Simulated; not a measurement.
# ZnO (zincite, P6_3mc): energy less the reference against volume, fitted and tested on a withheld row

System: ZnO (zincite, P6_3mc), 2 O and 2 Zn in the cell. From the study “ZnO (zincite, P6_3mc): zone-centre modes under pressure”.

Method: DFT LDA, scalar-relativistic, plane waves, PAW; PAW set soft_1. Settings shared by all rows: cutoff 420 eV. The PAW files were made for PBE; the program adapts parts of them to the functional of the run, but their partial waves stay those of PBE, an approximation that was not tested in this session. Only the zone centre was solved, so an instability at another wavevector cannot show here.

Each row is one cell with its response, relaxed at fixed volume as far as symmetry leaves anything free; energies are extrapolated to zero smearing, and E0 is that at rest; the axis is the Cartesian z axis of the cell; shape and atoms are relaxed in each cell where symmetry leaves them free.

The table, with one value held back:

```
volume (Å³/atom)  energy less the reference (meV/atom)
            10.2                                 68.96
          10.427                                 42.40
          10.654                                 22.93
           10.88                                  9.82
          11.107                                  2.35
           11.22                                  0.58
          11.334                                  0.00
           11.56                                  2.21
          11.787                                     ?
          12.014                                 18.47
```

**Question.** Fit the rows given and predict the energy less the reference at volume = 11.787 Å³/atom.

**Law.** Energy against volume follows the Birch–Murnaghan form, which is a polynomial in the Eulerian strain: third order, a cubic in t = (V/11.22)^(−2/3) − 1. In symbols, E = c0 + c1 t + c2 t² + c3 t³, with energy less the reference in meV/atom.

**Fit.** Least squares on 9 rows gives c0 = 0.58382, c1 = 174.477, c2 = 13049 and c3 = 2753.95.

```
volume (Å³/atom)           t  computed     fit  computed − fit
            10.2    0.065602     68.96  68.966          -0.006
          10.427     0.05008     42.40  42.394           0.006
          10.654    0.035111     22.93  22.915           0.015
           10.88    0.020726      9.82   9.830          -0.010
          11.107   0.0067711      2.35   2.364          -0.014
           11.22           0      0.58   0.584          -0.004
          11.334  -0.0067168      0.00   0.000           0.000
           11.56   -0.019705      2.21   2.192           0.018
          12.014    -0.04456     18.47  18.475          -0.005
```

The slope vanishes at t = -0.0067, so the minimum lies at V = 11.22 × (1 + t)^(−3/2) = 11.33 Å³/atom. There B = V d²E/dV² = (4/9)(1 + t)² (d²E/dt²) / V = 161 GPa.

**Prediction.** At volume = 11.787 Å³/atom, t = -0.032332, so the law predicts 8.490 meV/atom. The computed value is 8.51 meV/atom, 0.020 above the prediction. The row lies between fitted rows, so this is an interpolation. The miss is 1.9 times the rms residual of the fit, 0.010.

Wall times in the study that this comes from, which may hold more runs than are used here (LDA, ZnO, 4 atoms, cutoff 420 eV), all on 8 threads of Arm Neoverse V1, shared host:

| run | k-mesh | runs | wall time |
| --- | --- | --- | --- |
| cell relaxation | 9×9×6 | 1 | 7.6 s |
| cell relaxation | 15×15×10 | 10 | 6.6 to 20 s each |
| DFPT phonons and Raman tensors | 15×15×10 | 1 | 8.3 min |
| DFPT phonons | 15×15×10 | 9 | 2.1 to 2.3 min each |

[Logs are printed without paths, hosts, clocks, repeated set-up lines and the standing remarks that a program may print on its own settings, such as how far it seeks lower states.]

[Hosts, paths, dates, database ids (printed as entryN), source tags and the programs' standing remarks are cut or masked in the printed files.]
